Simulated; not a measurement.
# Polarisability and absorbance of two-dimensional CdF2 (model structure), part 2 of 2

A sheet has no bulk dielectric constant, so the results for CdF2 (model structure) are given per area. The cell was made here by substitution or stacking, whether or not such a phase is known.

DFT, PBE, plane-wave PAW, default files, scalar-relativistic, independent-particle optical response without local fields.

So far: Starting point; Relaxation.

## (3) Ground state and bands

First the ground state: is it a metal or has it a gap?

This step: DFT, PBE, plane-wave PAW, default files, scalar-relativistic, ground state.

The cell differs from the one that the last finished run ended in (c 28.211 → 16.870 Å).

input.yaml

```yaml
crystal:
  lattice:
    - [3.8618875884, 0.0, 0.0]
    - [0.0, 3.8618875884, 0.0]
    - [0.0, 0.0, 16.87]
  atoms:
    - { symbol: Cd, position: [0.0, 0.0, 0.5] }
    - { symbol: F, position: [0.5, 0.0, 0.4444920907] }
    - { symbol: F, position: [0.0, 0.5, 0.5555079093] }
kpoints:
  mp_grid: { grid: [6, 6, 1] }
  band_path:
    path: [[0.5, 0.5, 0.0], [0.0, 0.0, 0.0], [0.0, 0.5, 0.0], [0.5, 0.5, 0.0]]
    npoints: 20
scf:
  occupations: { method: fermi_dirac, width: 0.05 }
  n_extra_bands: 7
hamiltonian:
  xc: pbe
  pseudopotentials: { kind: paw }
output:
  forces: true
  stress: true
  populations: true
  write_bands: true
  write_density: true
  write_potential: true
  elf: true
  volumetric_format: npy
```

Command:

```sh
> dft run input.yaml --threads 4 --pin off --max-ram 8192MiB --backend cpu --events-out ev --progress --plain --runs-dir out
```

Numbers of over 12 decimals in the logs are rounded to 6 here.

The program printed:

```text
[...]
Crystal: 3 atoms, lattice volume = 251.602 Å³
Basis set: ecut = 420 eV, 4961 PW (Γ), exchange–correlation on 54×54×240 points (8 copies of the dense FFT grid, shifted against one another)
Bands: 24, of which v1, the nominal top of the filled ones, is band 17 counted from 1 (16 counted from 0)
Symmetry: 8 space group operations
[...]
k-points: 10 of 36
[...]
SCF iter   1: F=—  HF=-9871.507289 eV  |F-HF|=—  |Δ(HF+E_count)|=         —  Δρ=1.04e-3  dr2=6.01e-3  ethr=1.77e-3  ⟨swp⟩=6.5  Hψ=1215  notcnv=0  defer=1
[...]
SCF iter   7: F=-9871.507245 eV  HF=-9871.507245 eV  |F-HF|=2.65e-9  |Δ(HF+E_count)|=   1.45e-7  Δρ=2.31e-6  dr2=7.91e-9  ethr=2.94e-10  ⟨swp⟩=14.8  Hψ=1652  notcnv=0
SCF 1 converged in 7 iterations: F = -9871.507245 eV  dr2 = 7.91e-9
[...]
NSCF: frozen V_eff on 61 k-points
WARN: The output density's exchange-correlation potential varies sharply where the density is thin. Do not read a vacuum level from v_tot or v_xc, or from such a field of the output density. On a cell that repeats whose density bears no net charge and no dipole along the vacuum's axis use v_es (v_loc + v_h of the components); under efield.dipole_correction with no amplitude use v_es + v_field, which holds any externa [...]
SCF converged after 7 iterations
Free energy (F): -9871.507245 eV
[...]
Internal energy: -9871.507245 eV  (E = F + TS)
E sigma→0 (E₀):  -9871.507245 eV
Fermi energy:    -4.156154 eV
[...]
--- Forces (eV/Å), atoms counted from 1 ---
  atom   1  Cd    -0.00000000     0.00000000     0.00000000
  atom   2  F     -0.00000000     0.00000000     0.00136102
  atom   3  F      0.00000000     0.00000000    -0.00136102
  max |Σ_I F_I| component: 1.31e-27 eV/Å
--- Stress (GPa, compression-positive) ---
        0.007933       0.000000      -0.000000
        0.000000       0.007933       0.000000
       -0.000000       0.000000      -0.001829
  P = ⅓ Tr σ = 0.0047 GPa (0.047 kbar)
--- Band table (eV; the first three rows and the last of 10) ---
  k-point 0: bands = [... 13 lower, -7.2270, -6.3820, -6.3820, -6.2611, -2.3095, 0.8874, 2.2005, 3.0065, ... 3 higher]
  k-point 1: bands = [... 13 lower, -7.2548, -6.5442, -6.3994, -6.1692, -1.8960, 1.1838, 2.4678, 3.2899, ... 3 higher]
  k-point 2: bands = [... 13 lower, -7.0702, -6.6854, -6.4482, -6.1618, -0.9244, 1.9613, 3.0965, 3.5675, ... 3 higher]
  k-point 9: bands = [... 13 lower, -7.1876, -6.7697, -6.6930, -6.6850, 1.7954, 3.2137, 3.2137, 4.4355, ... 3 higher]
--- Löwdin populations: 3 sites ---
  site symbol       q [e]
     0     Cd     18.4119
     1      F      7.7149
     2      F      7.7149
  spilling = 0.004654 (of n_electrons = 34.000000)
```

Elapsed: 2.5 s, on 4 threads of Intel Xeon Platinum 8559C (Emerald Rapids), shared host; peak memory 0.61 GiB; 9 s of CPU time.

Numbers from this step:

| Quantity | Value |
| --- | --- |
| free energy | -9871.5072 eV |
| Fermi energy | -4.156 eV |
| gap by band count | 3.818 eV |
| electrons | 34 |
| symmetry operations | 8 |
| gap on the k-mesh | 3.818 eV |
| gap on the path | 3.819 eV |
| least direct gap on the path | 3.952 eV |

There is a gap, 3.82 eV on the path, so no carriers' term is needed.

Electronic bands along the path, in eV, zero at the Fermi level; v1 is the highest filled band, c1 the lowest empty one:

```csv
point,v4,v3,v2,v1,c1,c2,c3,c4
M,-3.03,-2.61,-2.54,-2.53,5.95,7.37,7.37,8.59
halfway,-3.03,-2.45,-2.45,-2.03,3.48,6.34,7.53,8.36
Γ,-3.07,-2.23,-2.23,-2.10,1.85,5.04,6.36,7.16
halfway,-3.01,-2.47,-2.27,-2.00,2.71,5.68,6.95,7.78
X,-2.81,-2.58,-2.33,-2.02,3.96,6.50,6.82,8.34
halfway,-3.18,-2.56,-2.43,-2.17,4.70,6.87,7.47,8.99
M,-3.03,-2.61,-2.54,-2.53,5.95,7.37,7.37,8.59
```

Valence density in the ca plane at fractional y = 0.000, with atoms of Cd and F within 0.2 Å of it. It is the smooth field of the valence electrons, not physical close to the nuclei.

Values in units of 1e0 e/Å³, 6 rows by 16 columns, each cell a mean:
```
0.0 0.0 0.0 0.0 0.0 0.0 0.0 4.3 6.6 0.1 0.0 0.0 0.0 0.0 0.0 0.0
0.0 0.0 0.0 0.0 0.0 0.0 0.2 0.8 0.4 0.0 0.0 0.0 0.0 0.0 0.0 0.0
0.0 0.0 0.0 0.0 0.0 0.0 1.8 5.4 0.1 0.0 0.0 0.0 0.0 0.0 0.0 0.0
0.0 0.0 0.0 0.0 0.0 0.0 1.1 3.4 0.1 0.0 0.0 0.0 0.0 0.0 0.0 0.0
0.0 0.0 0.0 0.0 0.0 0.0 0.1 0.9 1.2 0.0 0.0 0.0 0.0 0.0 0.0 0.0
0.0 0.0 0.0 0.0 0.0 0.0 0.0 6.4 9.8 0.1 0.0 0.0 0.0 0.0 0.0 0.0
```
Atoms in or near the plane, at fractional coordinates: Cd at (0.50, 0.00), F at (0.44, 0.50).

ELF in the ca plane at fractional y = 0.000, with atoms of Cd and F within 0.2 Å of it. It is the smooth field of the valence electrons, not physical close to the nuclei.

Values, 6 rows by 16 columns, each cell a mean:
```
0.00 0.00 0.00 0.00 0.00 0.00 0.05 0.38 0.50 0.08 0.00 0.00 0.00 0.00 0.00 0.00
0.00 0.00 0.00 0.00 0.00 0.04 0.33 0.34 0.17 0.04 0.00 0.00 0.00 0.00 0.00 0.00
0.00 0.00 0.00 0.00 0.00 0.09 0.66 0.68 0.18 0.01 0.00 0.00 0.00 0.00 0.00 0.00
0.00 0.00 0.00 0.00 0.00 0.08 0.61 0.66 0.14 0.01 0.00 0.00 0.00 0.00 0.00 0.00
0.00 0.00 0.00 0.00 0.00 0.02 0.19 0.25 0.26 0.06 0.00 0.00 0.00 0.00 0.00 0.00
0.00 0.00 0.00 0.00 0.00 0.00 0.05 0.46 0.58 0.09 0.00 0.00 0.00 0.00 0.00 0.00
```
Atoms in or near the plane, at fractional coordinates: Cd at (0.50, 0.00), F at (0.44, 0.50).

## (4) Spectrum

The spectrum is a sum over vertical transitions between filled and empty bands at the fixed density, so many empty bands are needed.

This step: DFT, PBE, plane-wave PAW, default files, scalar-relativistic, independent-particle optical response without local fields.

input.yaml, the sections that differ from step 3:

```yaml
kpoints:
  mp_grid: { grid: [6, 6, 1] }
scf:
  occupations: { method: fixed }
output:
  optics:
    e_range: [0, 15]
    de: 0.05
    sigma: 0.2
    nscf_kmesh: { grid: [16, 16, 1] }
    bands: { spectra_wanted_up_to: 15 }
# crystal, hamiltonian: as in step 3
```

The program printed:

```text
[...]
Crystal: 3 atoms, lattice volume = 251.602 Å³
Basis set: ecut = 420 eV, 4961 PW (Γ)
Bands: 21, of which v1, the nominal top of the filled ones, is band 17 counted from 1 (16 counted from 0)
Symmetry: 8 space group operations
[...]
k-points: 10 of 36
[...]
SCF iter   1: F=—  HF=-9871.507192 eV  |F-HF|=—  |Δ(HF+E_count)|=         —  Δρ=1.06e-3  dr2=6.06e-3  ethr=1.77e-3  ⟨swp⟩=5.0  Hψ=882  notcnv=0  defer=14
[...]
SCF iter   9: F=-9871.507321 eV  HF=-9871.507321 eV  |F-HF|=3.09e-11  |Δ(HF+E_count)|=  1.20e-10  Δρ=3.68e-8  dr2=3.02e-12  ethr=1.00e-12  ⟨swp⟩=6.9  Hψ=881  notcnv=0
SCF 1 converged in 9 iterations: F = -9871.507321 eV  dr2 = 3.02e-12
[...]
output.optics: what the bands over the 50 summed would add to eps1, eps2 and the energy-loss function is held between a lower and an upper bound (9 Lanczos steps). eps1, eps2 and their loss function (loss_summed_bands) are given on every row as the summed bands alone make them. Along an axis, on a row where the two bounds hold the loss function to about 1 % of the greater of itself and 0.5 % of |1/eps|, its cell (loss_completed) is given, with the completed eps1 and eps2 that it is formed of (a cell that is left empty reads nan in the table and null in the record). The two bounds hold it so along every axis on all 301 rows up to 15.000 eV. [rest of the remark cut]
SCF converged after 9 iterations
Free energy (F): -9871.507321 eV
[...]
Internal energy: -9871.507321 eV  (E = F + TS)
E sigma→0 (E₀):  -9871.507321 eV
Fermi energy:    -6.127731 eV
[...]
--- Band table (eV; the first three rows and the last of 10) ---
  k-point 0: bands = [... 13 lower, -7.2270, -6.3820, -6.3820, -6.2611, -2.3096, 0.8880, 2.1957, 3.0033]
  k-point 1: bands = [... 13 lower, -7.2548, -6.5443, -6.3994, -6.1692, -1.8961, 1.1844, 2.4633, 3.2866]
  k-point 2: bands = [... 13 lower, -7.0702, -6.6854, -6.4482, -6.1618, -0.9244, 1.9619, 3.0954, 3.5618]
  k-point 9: bands = [... 13 lower, -7.1876, -6.7697, -6.6931, -6.6851, 1.7955, 3.2134, 3.2134, 4.4363]
```

The job ended after 16 s (4 threads; peak memory 1.1 GiB).

Read-outs, printed or worked out from the files:

- static polarisability along x: 0.4667 Å
- onset (0.5 % absorbance, or the direct gap if higher): 3.985 eV
- strongest absorbance peak: 13.88 eV
- peak absorbance: 4.008 %
- least direct gap on the mesh: 3.952 eV
- bands summed: 50
- spectra valid up to: 20.19 eV
- program's estimate of the k-sum error in Im epsilon: 0.69 %
- electrons in the f-sum: 6.733

Table of absorbance of the free sheet, E ∥ x or y by photon energy; read off at these points:

```csv
photon energy (eV),"absorbance of the free sheet, E ∥ x or y (%)"
3.50,2.0e-4
4.00,0.554
4.50,1.29
5.00,1.19
5.50,1.30
6.00,1.35
6.50,1.54
6.75,1.77
7.00,1.47
7.50,1.26
8.00,0.904
8.50,1.63
9.00,1.81
9.50,2.72
9.90,3.26
10.00,3.20
10.50,2.88
11.00,2.97
11.50,2.37
12.00,2.24
12.50,2.65
13.00,3.03
13.50,3.14
13.90,4.00
14.00,3.86
14.50,2.60
15.00,2.45
```

The Im polarisability per area, E ∥ x or y by photon energy; read off at these points:

photon energy (eV), Im polarisability per area, E ∥ x or y (Å) and a bar:
```
     3.00      0.000 
     3.50      0.000 
     4.00      0.219 ############
     4.30      0.499 ############################
     4.50      0.456 ##########################
     5.00      0.377 #####################
     5.50      0.377 #####################
     6.00      0.357 ####################
     6.50      0.379 #####################
     6.70      0.419 #######################
     7.00      0.334 ###################
     7.50      0.267 ###############
     8.00      0.179 ##########
     8.50      0.305 #################
     9.00      0.322 ##################
     9.50      0.462 ##########################
     9.90      0.535 ##############################
    10.00      0.519 #############################
    10.50      0.444 #########################
    11.00      0.438 #########################
    11.50      0.332 ###################
    12.00      0.300 #################
    12.50      0.343 ###################
    13.00      0.377 #####################
    13.50      0.378 #####################
    13.85      0.473 ###########################
    14.00      0.451 #########################
    14.50      0.289 ################
    15.00      0.263 ###############
```

The Re polarisability per area, E ∥ x or y by photon energy:

photon energy (eV), Re polarisability per area, E ∥ x or y (Å) and a bar from the least value:
```
      0.0      0.467 ################
      0.5      0.469 ################
      1.0      0.474 ################
      1.5      0.485 ################
      2.0      0.502 #################
      2.5      0.528 #################
      3.0      0.571 ###################
      3.5      0.658 ######################
      4.0      0.929 ##############################
      4.5      0.546 ##################
      5.0      0.493 ################
      5.5      0.412 ##############
      6.0      0.388 #############
      6.5      0.381 #############
      7.0      0.246 #########
      7.5      0.242 ########
      8.0      0.346 ############
      8.5      0.399 #############
      9.0      0.407 ##############
      9.5      0.403 ##############
     10.0      0.226 ########
     10.5      0.194 #######
     11.0      0.097 ####
     11.5      0.095 ####
     12.0      0.152 ######
     12.5      0.197 #######
     13.0      0.126 #####
     13.5      0.166 ######
     14.0      0.006 #
     14.5     -0.030 
     15.0      0.019 ##
```

The most distinct maxima of the absorbance of the free sheet, E ∥ x or y lie at 6.75, 9.90 and 13.90 eV, the highest at 13.9 eV. 

## (5) Static response with local fields

Perturbation theory gives the static response with local fields and the functional's kernel, and it needs no empty bands.

This step: DFT, PBE, plane-wave PAW, default files, scalar-relativistic, static field response by perturbation theory with local fields.

input.yaml, the sections that differ from step 4:

```yaml
crystal:
  lattice:
    - [3.8618875884, 0.0, 0.0]
    - [0.0, 3.8618875884, 0.0]
    - [0.0, 0.0, 16.87]
  atoms:
    - { symbol: Cd, position: [0.0, 0.0, 0.5] }
    - { symbol: F, position: [0.5, 0.0, 0.4444920907] }
    - { symbol: F, position: [0.0, 0.5, 0.5555079093] }
  periodic: [true, true, false]
dielectric: {}
# kpoints, scf, hamiltonian: as in step 4
# output: removed
```

The program printed:

```text
[...]
Warning: crystal.symmetry: narrowed to the stabiliser of the run's FFT grids — unitary ops 8 → 4. A dielectric: run reduces its k-points by its symmetry operations and, unless it solves one direction alone, fills in the field directions that it does not solve by them, which is exact only for operations that map its FFT grids onto themselves: under any other, a row that it fills in would bear another direction's share of the grids' error, or an atom's Born charges a like atom's. Excluded: 4 operations. The run can therefore solve more perturbations, solve them on more k-points, or both, and cost more. [rest of the remark cut]
[...]
Crystal: 3 atoms, lattice volume = 410.821 Å³
Basis set: ecut = 420 eV, 8133 PW (Γ), exchange–correlation on 54×54×384 points (8 copies of the dense FFT grid, shifted against one another)
Bands: 21, of which v1, the nominal top of the filled ones, is band 17 counted from 1 (16 counted from 0)
Symmetry: 8 space group operations
k-points: 20 of 36 (irreducible under 1 space group operation, time reversal used)
[...]
SCF iter   1: F=—  HF=-9871.508145 eV  |F-HF|=—  |Δ(HF+E_count)|=         —  Δρ=7.76e-4  dr2=5.89e-3  ethr=1.77e-3  ⟨swp⟩=6.2  Hψ=2115  notcnv=0  defer=32
[...]
SCF iter   8: F=-9871.507036 eV  HF=-9871.507036 eV  |F-HF|=6.00e-11  |Δ(HF+E_count)|=  5.97e-10  Δρ=1.52e-7  dr2=4.83e-11  ethr=1.00e-12  ⟨swp⟩=13.8  Hψ=2431  notcnv=0
SCF 1 converged in 8 iterations: F = -9871.507036 eV  dr2 = 4.83e-11
[...]
DFPT response loops at Γ: preconditioner auto → none (the input reference at scf.mixing.eps_inf says where Resta's filter doesn't serve); β = 0.50; Broyden in place of MSR1
SCF converged after 8 iterations
Free energy (F): -9871.507036 eV
[...]
Internal energy: -9871.507036 eV  (E = F + TS)
E sigma→0 (E₀):  -9871.507036 eV
Fermi energy:    -8.452660 eV
[...]
--- Band table (eV; the first three rows and the last of 20) ---
  k-point 0: bands = [... 13 lower, -9.5521, -8.7070, -8.7070, -8.5861, -4.6344, -1.4389 (-1.4389°), -0.0383, 0.2284]
  k-point 1: bands = [... 13 lower, -9.5798, -8.8692, -8.7244, -8.4942, -4.2209, -1.1426 (-1.1426°), 0.2262, 0.5108]
  k-point 2: bands = [... 13 lower, -9.3952, -9.0104, -8.7732, -8.4868, -3.2493, -0.3648 (-0.3648°), 0.7997, 1.2892]
  k-point 19: bands = [... 13 lower, -9.5126, -9.0947, -9.0180, -9.0099, -0.5295, 0.8888, 0.8888, 2.1105]
  ° read free of the cell's end (the report's vacuum.weakly_bound_levels)
--- Dielectric response (ions clamped): 3 representative field directions + reference, on 20 of 36 k-points (Σ response iterations 24) ---
  ε∞ (high-frequency dielectric tensor):
        1.199662    -0.000000     0.000000
        0.000000     1.199662     0.000000
        0.000000     0.000000     1.073485
  α∞ (the layer's polarisability for a field applied outside it; Å, Gaussian; ε∞ is over the cell's 27.546 Å):
        0.437662    -0.000000     0.000000
        0.000000     0.437662     0.000000
        0.000000     0.000000     0.161080
  Born effective charges Z* (e; rows j = field, columns β = displacement):
    site 0:
         2.41907    0.00000    0.00000
         0.00000    2.41907   -0.00000
         0.00000   -0.00000    0.82381
    site 1:
        -1.73096   -0.00000   -0.00000
        -0.00000   -0.68811   -0.00000
        -0.00000   -0.00000   -0.41191
    site 2:
        -0.68811    0.00000   -0.00000
         0.00000   -1.73096    0.00000
        -0.00000    0.00000   -0.41191
  Z* charge neutrality: 1.216e-4 e pre-enforcement
  k-mesh period / interband length: 23.2 Å / 1.05 Å = 22.10 at k = (0.0000, 0.0000, 0.0000), direct gap 3.952 eV — 14 or more, which is no proof of convergence; an axis of the mesh has one division: compare the results on two meshes, or along an axis of vacuum in a longer cell
```

It took 15 s on 4 threads; peak memory 1 GiB.

This step gave:

```
static polarisability along x : 0.4377 Å
```

Polarisability per area with local fields (Å):

```
0.4377 0.0000 0.0000
0.0000 0.4377 0.0000
0.0000 0.0000 0.1611
```

Diagonal elements. Born, by row:

```csv
atom,Z*xx (e),Z*yy (e),Z*zz (e)
Cd1,2.419,2.419,0.824
F2,-1.731,-0.688,-0.412
F3,-0.688,-1.731,-0.412
```

The principal values of the polarisability per area with local fields are 0.1611, 0.4377 and 0.4377 Å.

## (6) Summary of results

```yaml
gap_on_the_path: 3.82 eV
least_direct_gap_on_the_path: 3.95 eV
static_polarisability_along_x: 0.467 Å
onset_0p5_absorbance_or_the_direct_gap_if_higher: 3.98 eV
strongest_absorbance_peak: 13.9 eV
peak_absorbance: 4.01 %
static_polarisability_along_x_static_response_with_local_fields: 0.438 Å
```

In words: At this level (PBE, independent particles) the CdF2 sheet has a static in-plane polarisability of 0.47 Å (0.44 Å with local fields) and absorbs 0.0 % of green light at normal incidence. The gap is indirect (3.82 eV), so absorption without phonons can begin only at the direct gap of 3.95 eV. In the base run the highest peak of the absorbance is 4.0 % of normally incident light, at 13.88 eV (E ∥ x, up to 15 eV). With local fields and the functional's kernel the static response is 0.438 against 0.467 for independent particles (-6 %). In the base spectrum excitons and phonon-assisted transitions are missing, and so are local fields; PBE gaps are as a rule too small, which pulls the onset down and the polarisability up. In the base run ε includes the program's bounded estimate of what the bands above those summed add. In the base run the cell is 16.9 Å high, and the in-plane polarisability is (ε − 1) times that height over 4π; a run in another cell uses its own height.

[Logs are printed without paths, hosts, clocks, repeated set-up lines and the standing remarks that a program may print on its own settings, such as how far it seeks lower states.]

[Hosts, paths, dates, database ids (printed as entryN), source tags and the programs' standing remarks are cut or masked in the printed files.]
